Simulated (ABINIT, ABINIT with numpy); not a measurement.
# Zero-point renormalisation of the gap of BAs by perturbation theory, part 3 of 4

Aim: the zero-point and thermal shift of the gap of BAs in non-adiabatic Allen–Heine–Cardona theory.

ABINIT 10.8.3; DFT LDA, scalar-relativistic, plane waves, PseudoDojo norm-conserving pseudopotentials.

So far. Step 9 (Bands for the sum, k-mesh 32×32×32): Against step 4 (now k-mesh 32×32×32), the gap on the mesh of this run goes from 1.35 eV to 1.14 eV. Step 10 (The electron–phonon self-energy, k-mesh 32×32×32, fine …): On the mass shell the zero-point shift moves by +0 meV from the mesh before. The band edge has moved to another point of the mesh, so part of the change comes from another state.

### 11. Self-energy on 32×32×32, no Fröhlich term, k-mesh 32×32×32, fine mesh 32×32×32

Contents of eph_q32-nofrohl.abi:

```
# electron-phonon self-energy
optdriver 7
eph_task 4
getddb_filepath "merged_DDB"
getdvdb_filepath "merged_DVDB"
getwfk_filepath "nscf32_19o_WFK"
getpot_filepath "gso_POT"
ddb_ngqpt 4 4 4
eph_ngqpt_fine 32 32 32
eph_stern 1
eph_intmeth 1
zcut 0.01 eV
tmesh 0.0 100.0 9
gw_qprange 0
symsigma 1
eph_frohl_ntheta 0
nfreqsp 241
freqspmax 2.4 eV
prtphdos 0
mixprec 1
boxcutmin 1.1
tolwfr 1.0d-14

# basis, mesh and filling
ecut 40.0
ngkpt 32 32 32
nshiftk 1
shiftk 0.0 0.0 0.0
istwfk *1
occopt 1
nband 19
nstep 100
diemac 9.0
prtebands 0
prtgsr 0

# cell and atoms
acell 3*1.0 Angstrom
rprim 
    -2.3885 0.0 2.3885
    0.0 2.3885 2.3885
    -2.3885 2.3885 0.0
ntypat 2
znucl 5 33
natom 2
typat 1 2
xred 
    0.0 0.0 0.0
    0.25 0.25 0.25
pp_dirpath "./pseudo"
pseudos "B.upf, As.upf"
```

Started as:

```
$ OMP_NUM_THREADS=1 mpirun -n 4 abinit eph_q32-nofrohl.abi > eph_q32-nofrohl.log
```

The log of the run:

```text
- input  file    -> eph_q32-nofrohl.abi
- output file    -> eph_q32-nofrohl.abo
- root for input  files -> eph_q32-nofrohli
- root for output files -> eph_q32-nofrohlo

 Symmetries : space group F-4 3 m (#216); Bravais cF (face-center cubic)
================================================================================
 Values of the parameters that define the memory need of the present run
     intxc =       0    ionmov =       0      iscf =       7    lmnmax =       6
     lnmax =       6     mgfft =      20  mpssoang =       3    mqgrid =    3001
[...]
tolwfr      1.00000000E-14
            tmesh      0.00000000E+00  1.00000000E+02  9.00000000E+00
            typat      1  2
           xangst      0.0000000000E+00  0.0000000000E+00  0.0000000000E+00
[...]
xcart      0.0000000000E+00  0.0000000000E+00  0.0000000000E+00
                      -2.2568054259E+00  2.2568054259E+00  2.2568054259E+00
             xred      0.0000000000E+00  0.0000000000E+00  0.0000000000E+00
                       2.5000000000E-01  2.5000000000E-01  2.5000000000E-01
             zcut      3.67493222E-04 Hartree
            znucl        5.00000   33.00000

================================================================================
```

The job ended after 6.5 min (4 MPI ranks of Arm Neoverse V1, shared host; peak memory 0.68 GiB; 26 min of CPU time).

Bands 1 to 9 are filled; E_QP and Z are left blank where the level sits near a pole and the linearised equation fails. Self energy, by row:

| T (K) | k1 | k2 | k3 | band | E_KS (eV) | E_QP (eV) | E_QP - E_KS (eV) | Re Sigma(E_KS) (eV) | Im Sigma(E_KS) (eV) | Z | Fan-Migdal (eV) | Debye-Waller (eV) |
| --- | --- | --- | --- | --- | --- | --- | --- | --- | --- | --- | --- | --- |
| 0 | 0 | 0 | 0 | 7 | 6.438 | 6.48 | 0.042 | 0.045 | -0.001 | 0.941 | -0.987 | 1.032 |
| 0 | 0 | 0 | 0 | 8 | 6.438 | 6.48 | 0.042 | 0.045 | -0.001 | 0.941 | -0.987 | 1.032 |
| 0 | 0 | 0 | 0 | 9 | 6.438 | 6.48 | 0.042 | 0.045 | -0.001 | 0.941 | -0.987 | 1.032 |
| 0 | 0 | 0 | 0 | 10 | 9.702 | - | - | -0.071 | -0.121 | - | -0.819 | 0.748 |
| 0 | 0 | 0 | 0 | 11 | 9.702 | - | - | -0.071 | -0.121 | - | -0.819 | 0.748 |
| 0 | 0 | 0 | 0 | 12 | 9.702 | - | - | -0.071 | -0.121 | - | -0.819 | 0.748 |
| 300 | 0 | 0 | 0 | 7 | 6.438 | 6.489 | 0.052 | 0.056 | -0.001 | 0.924 | -1.896 | 1.952 |
| 300 | 0 | 0 | 0 | 8 | 6.438 | 6.489 | 0.052 | 0.056 | -0.001 | 0.924 | -1.896 | 1.952 |
| 300 | 0 | 0 | 0 | 9 | 6.438 | 6.489 | 0.052 | 0.056 | -0.001 | 0.924 | -1.896 | 1.952 |
| 300 | 0 | 0 | 0 | 10 | 9.702 | - | - | -0.079 | -0.153 | - | -1.616 | 1.537 |
| 300 | 0 | 0 | 0 | 11 | 9.702 | - | - | -0.079 | -0.153 | - | -1.616 | 1.537 |
| 300 | 0 | 0 | 0 | 12 | 9.702 | - | - | -0.079 | -0.153 | - | -1.616 | 1.537 |
| 600 | 0 | 0 | 0 | 7 | 6.438 | 6.518 | 0.08 | 0.085 | -0.004 | 0.932 | -3.343 | 3.429 |
| 600 | 0 | 0 | 0 | 8 | 6.438 | 6.518 | 0.08 | 0.085 | -0.004 | 0.932 | -3.343 | 3.429 |
| 600 | 0 | 0 | 0 | 9 | 6.438 | 6.518 | 0.08 | 0.085 | -0.004 | 0.932 | -3.343 | 3.429 |
| 600 | 0 | 0 | 0 | 10 | 9.702 | - | - | -0.105 | -0.232 | - | -2.868 | 2.763 |
| 600 | 0 | 0 | 0 | 11 | 9.702 | - | - | -0.105 | -0.232 | - | -2.868 | 2.763 |
| 600 | 0 | 0 | 0 | 12 | 9.702 | - | - | -0.105 | -0.232 | - | -2.868 | 2.763 |
| 0 | 0.4062 | 0.4062 | 0 | 8 | 2.568 | - | - | -0.003 | -0.038 | - | -0.523 | 0.521 |
| 0 | 0.4062 | 0.4062 | 0 | 9 | 2.568 | - | - | -0.003 | -0.038 | - | -0.523 | 0.521 |
| 0 | 0.4062 | 0.4062 | 0 | 10 | 7.579 | 7.531 | -0.047 | -0.049 | 0 | 0.955 | -0.776 | 0.727 |
| 300 | 0.4062 | 0.4062 | 0 | 8 | 2.568 | - | - | 0.003 | -0.057 | - | -0.879 | 0.883 |
| 300 | 0.4062 | 0.4062 | 0 | 9 | 2.568 | - | - | 0.003 | -0.057 | - | -0.879 | 0.883 |
| 300 | 0.4062 | 0.4062 | 0 | 10 | 7.579 | 7.519 | -0.059 | -0.064 | -0.001 | 0.924 | -1.775 | 1.711 |
| 600 | 0.4062 | 0.4062 | 0 | 8 | 2.568 | 2.575 | 0.007 | 0.007 | -0.094 | 0.97 | -1.49 | 1.497 |
| 600 | 0.4062 | 0.4062 | 0 | 9 | 2.568 | 2.575 | 0.007 | 0.007 | -0.094 | 0.97 | -1.49 | 1.497 |
| 600 | 0.4062 | 0.4062 | 0 | 10 | 7.579 | 7.493 | -0.086 | -0.1 | -0.002 | 0.86 | -3.279 | 3.179 |

Non-adiabatic Allen-Heine-Cardona theory, fixed cell. Shift of the fundamental gap, on the mass shell against temperature:

```csv
temperature (K),"shift of the fundamental gap, on the mass shell (meV)"
0,-94
100,-97
200,-105
300,-120
400,-139
500,-162
600,-185
700,-210
800,-236
```

This run: without the analytic Froehlich term at the zone centre.

### 12. Convergence with the mesh

This step: DFT LDA, scalar-relativistic, plane waves, PseudoDojo norm-conserving pseudopotentials (ABINIT with numpy post-processing).

Hardware: a CPU of Arm Neoverse V1, shared host.

Fundamental gap on each mesh; potentials interpolated from the coarse mesh. Series, by row:

```csv
mesh of the sum,Kohn-Sham gap (eV),"zero-point shift, linearised quasiparticle equation (meV)",zero-point shift on the mass shell (meV),the same without the Froehlich term at the zone centre (meV),shift at 300 K on the mass shell (meV),CPU time with the phonons (s)
4x4x4,1.349,-99,-148,-195,-172,11896
8x8x8,1.155,-86,-96,-101,-118,11971
16x16x16,1.155,-89,-94,-95,-119,12338
24x24x24,1.146,-89,-94,-94,-120,13219
32x32x32,1.141,-89,-94,-94,-120,14862
```

### 13. Self-energy on 4×4×4, no Sternheimer term, sternheimer 0

In this try the input is made faulty on purpose, to show what that does.

This step: DFT LDA, scalar-relativistic, plane waves, PseudoDojo norm-conserving pseudopotentials (ABINIT 10.8.3).

eph_q4-nostern.abi, as its differences from eph_q32-nofrohl.abi of step 11:

```diff
@@ -5,7 +5,7 @@
 getdvdb_filepath "merged_DVDB"
-getwfk_filepath "nscf32_19o_WFK"
+getwfk_filepath "nscf4_19o_WFK"
 getpot_filepath "gso_POT"
 ddb_ngqpt 4 4 4
-eph_ngqpt_fine 32 32 32
-eph_stern 1
+eph_ngqpt_fine 4 4 4
+eph_stern 0
 eph_intmeth 1
@@ -15,3 +15,3 @@
 symsigma 1
-eph_frohl_ntheta 0
+eph_frohl_ntheta 12
 nfreqsp 241
@@ -25,3 +25,3 @@
 ecut 40.0
-ngkpt 32 32 32
+ngkpt 4 4 4
 nshiftk 1
```

Started as:

```
$ OMP_NUM_THREADS=1 mpirun -n 4 abinit eph_q4-nostern.abi > eph_q4-nostern.log
```

The log of the run:

```text
- input  file    -> eph_q4-nostern.abi
- output file    -> eph_q4-nostern.abo
- root for input  files -> eph_q4-nosterni
- root for output files -> eph_q4-nosterno

 Symmetries : space group F-4 3 m (#216); Bravais cF (face-center cubic)
================================================================================
 Values of the parameters that define the memory need of the present run
     intxc =       0    ionmov =       0      iscf =       7    lmnmax =       6
     lnmax =       6     mgfft =      20  mpssoang =       3    mqgrid =    3001
[...]
tolwfr      1.00000000E-14
            tmesh      0.00000000E+00  1.00000000E+02  9.00000000E+00
            typat      1  2
           xangst      0.0000000000E+00  0.0000000000E+00  0.0000000000E+00
[...]
xcart      0.0000000000E+00  0.0000000000E+00  0.0000000000E+00
                      -2.2568054259E+00  2.2568054259E+00  2.2568054259E+00
             xred      0.0000000000E+00  0.0000000000E+00  0.0000000000E+00
                       2.5000000000E-01  2.5000000000E-01  2.5000000000E-01
             zcut      3.67493222E-04 Hartree
            znucl        5.00000   33.00000

================================================================================
```

The job ended after 3.5 s (4 MPI ranks; peak memory 0.08 GiB).

Numbers from this step:

```yaml
kohn_sham_gap: 1.349 eV
zero_point_shift_linearised: -116 meV
zero_point_shift_on_the_mass_shell: -174 meV
cbm_k: 0.5, 0.5, 0
valence_shift: 56 meV, on the mass shell, 0 K
conduction_shift: -118 meV, on the mass shell, 0 K
z_of_the_valence_top: 0.632
z_of_the_conduction_bottom: 0.679
gap_shift_at_300_k: -206 meV
```

Bands 1 to 9 are filled; E_QP and Z are left blank where the level sits near a pole and the linearised equation fails. Self energy, by row:

```
T (K)   k1   k2  k3  band  E_KS (eV)  E_QP (eV)  E_QP - E_KS (eV)  Re Sigma(E_KS) (eV)  Im Sigma(E_KS) (eV)      Z  Fan-Migdal (eV)  Debye-Waller (eV)
    0    0    0   0     7      6.438      6.474             0.036                0.056                    0  0.632           -0.011              0.067
    0    0    0   0     8      6.438      6.474             0.036                0.056                    0  0.632           -0.011              0.067
    0    0    0   0     9      6.438      6.474             0.036                0.056                    0  0.632           -0.011              0.067
    0    0    0   0    10      9.702      9.694            -0.009               -0.015               -0.004  0.578           -0.031              0.017
    0    0    0   0    11      9.702      9.694            -0.009               -0.015               -0.004  0.578           -0.031              0.017
    0    0    0   0    12      9.702      9.694            -0.009               -0.015               -0.004  0.578           -0.031              0.017
  300    0    0   0     7      6.438      6.477             0.039                0.065               -0.001  0.609           -0.043              0.108
  300    0    0   0     8      6.438      6.477             0.039                0.065               -0.001  0.609           -0.043              0.108
  300    0    0   0     9      6.438      6.477             0.039                0.065               -0.001  0.609           -0.043              0.108
  300    0    0   0    10      9.702      9.694            -0.008               -0.016               -0.005  0.544           -0.046               0.03
  300    0    0   0    11      9.702      9.694            -0.008               -0.016               -0.005  0.544           -0.046               0.03
  300    0    0   0    12      9.702      9.694            -0.008               -0.016               -0.005  0.544           -0.046               0.03
  600    0    0   0     7      6.438      6.488              0.05                0.094               -0.001  0.527           -0.087              0.182
  600    0    0   0     8      6.438      6.488              0.05                0.094               -0.001  0.527           -0.087              0.182
  600    0    0   0     9      6.438      6.488              0.05                0.094               -0.001  0.527           -0.087              0.182
  600    0    0   0    10      9.702          -                 -                -0.03               -0.007      -           -0.083              0.052
  600    0    0   0    11      9.702          -                 -                -0.03               -0.007      -           -0.083              0.052
  600    0    0   0    12      9.702          -                 -                -0.03               -0.007      -           -0.083              0.052
    0  0.5  0.5   0     8       2.37          -                 -                0.076               -0.011      -            0.033              0.043
    0  0.5  0.5   0     9       2.37          -                 -                0.076               -0.011      -            0.033              0.043
    0  0.5  0.5   0    10      7.787      7.707             -0.08               -0.118               -0.005  0.679           -0.098              -0.02
  300  0.5  0.5   0     8       2.37          -                 -                0.093               -0.017      -            0.023               0.07
  300  0.5  0.5   0     9       2.37          -                 -                0.093               -0.017      -            0.023               0.07
  300  0.5  0.5   0    10      7.787      7.696            -0.091               -0.141               -0.006  0.643             -0.1             -0.041
  600  0.5  0.5   0     8       2.37          -                 -                0.123               -0.028      -            0.004              0.119
  600  0.5  0.5   0     9       2.37          -                 -                0.123               -0.028      -            0.004              0.119
  600  0.5  0.5   0    10      7.787       7.68            -0.107               -0.203                -0.01  0.526           -0.128             -0.075
```

Non-adiabatic Allen-Heine-Cardona theory, fixed cell. Shift of the fundamental gap, on the mass shell against temperature:

| temperature (K) | shift of the fundamental gap, on the mass shell (meV) |
| --- | --- |
| 0 | -174 |
| 100 | -177 |
| 200 | -187 |
| 300 | -206 |
| 400 | -233 |
| 500 | -264 |
| 600 | -297 |
| 700 | -333 |
| 800 | -369 |

This run: no Sternheimer term with few empty bands.

The setting is unsound, so these numbers are not to be trusted.

The two runs compared:

```
                                      quantity  this run  reference run on the same mesh  difference
      zero-point shift on the mass shell (meV)      -174                            -148         -26
   valence shift (meV, on the mass shell, 0 K)        56                              41          15
conduction shift (meV, on the mass shell, 0 K)      -118                            -107         -11
                      gap shift at 300 K (meV)      -206                            -172         -34
```

The two runs differ clearly in the valence shift: 56 meV, on the mass shell, 0 K against 41 meV, on the mass shell, 0 K.

(Part 3 of 4 ends here.)

[Launcher and loader lines and one remark on files are left out of these logs.]

[Logs are printed without paths, hosts, clocks, repeated set-up lines and the standing remarks that a program may print on its own settings, such as how far it seeks lower states.]

[Hosts, paths, dates, database ids (printed as entryN), source tags and the programs' standing remarks are cut or masked in the printed files.]
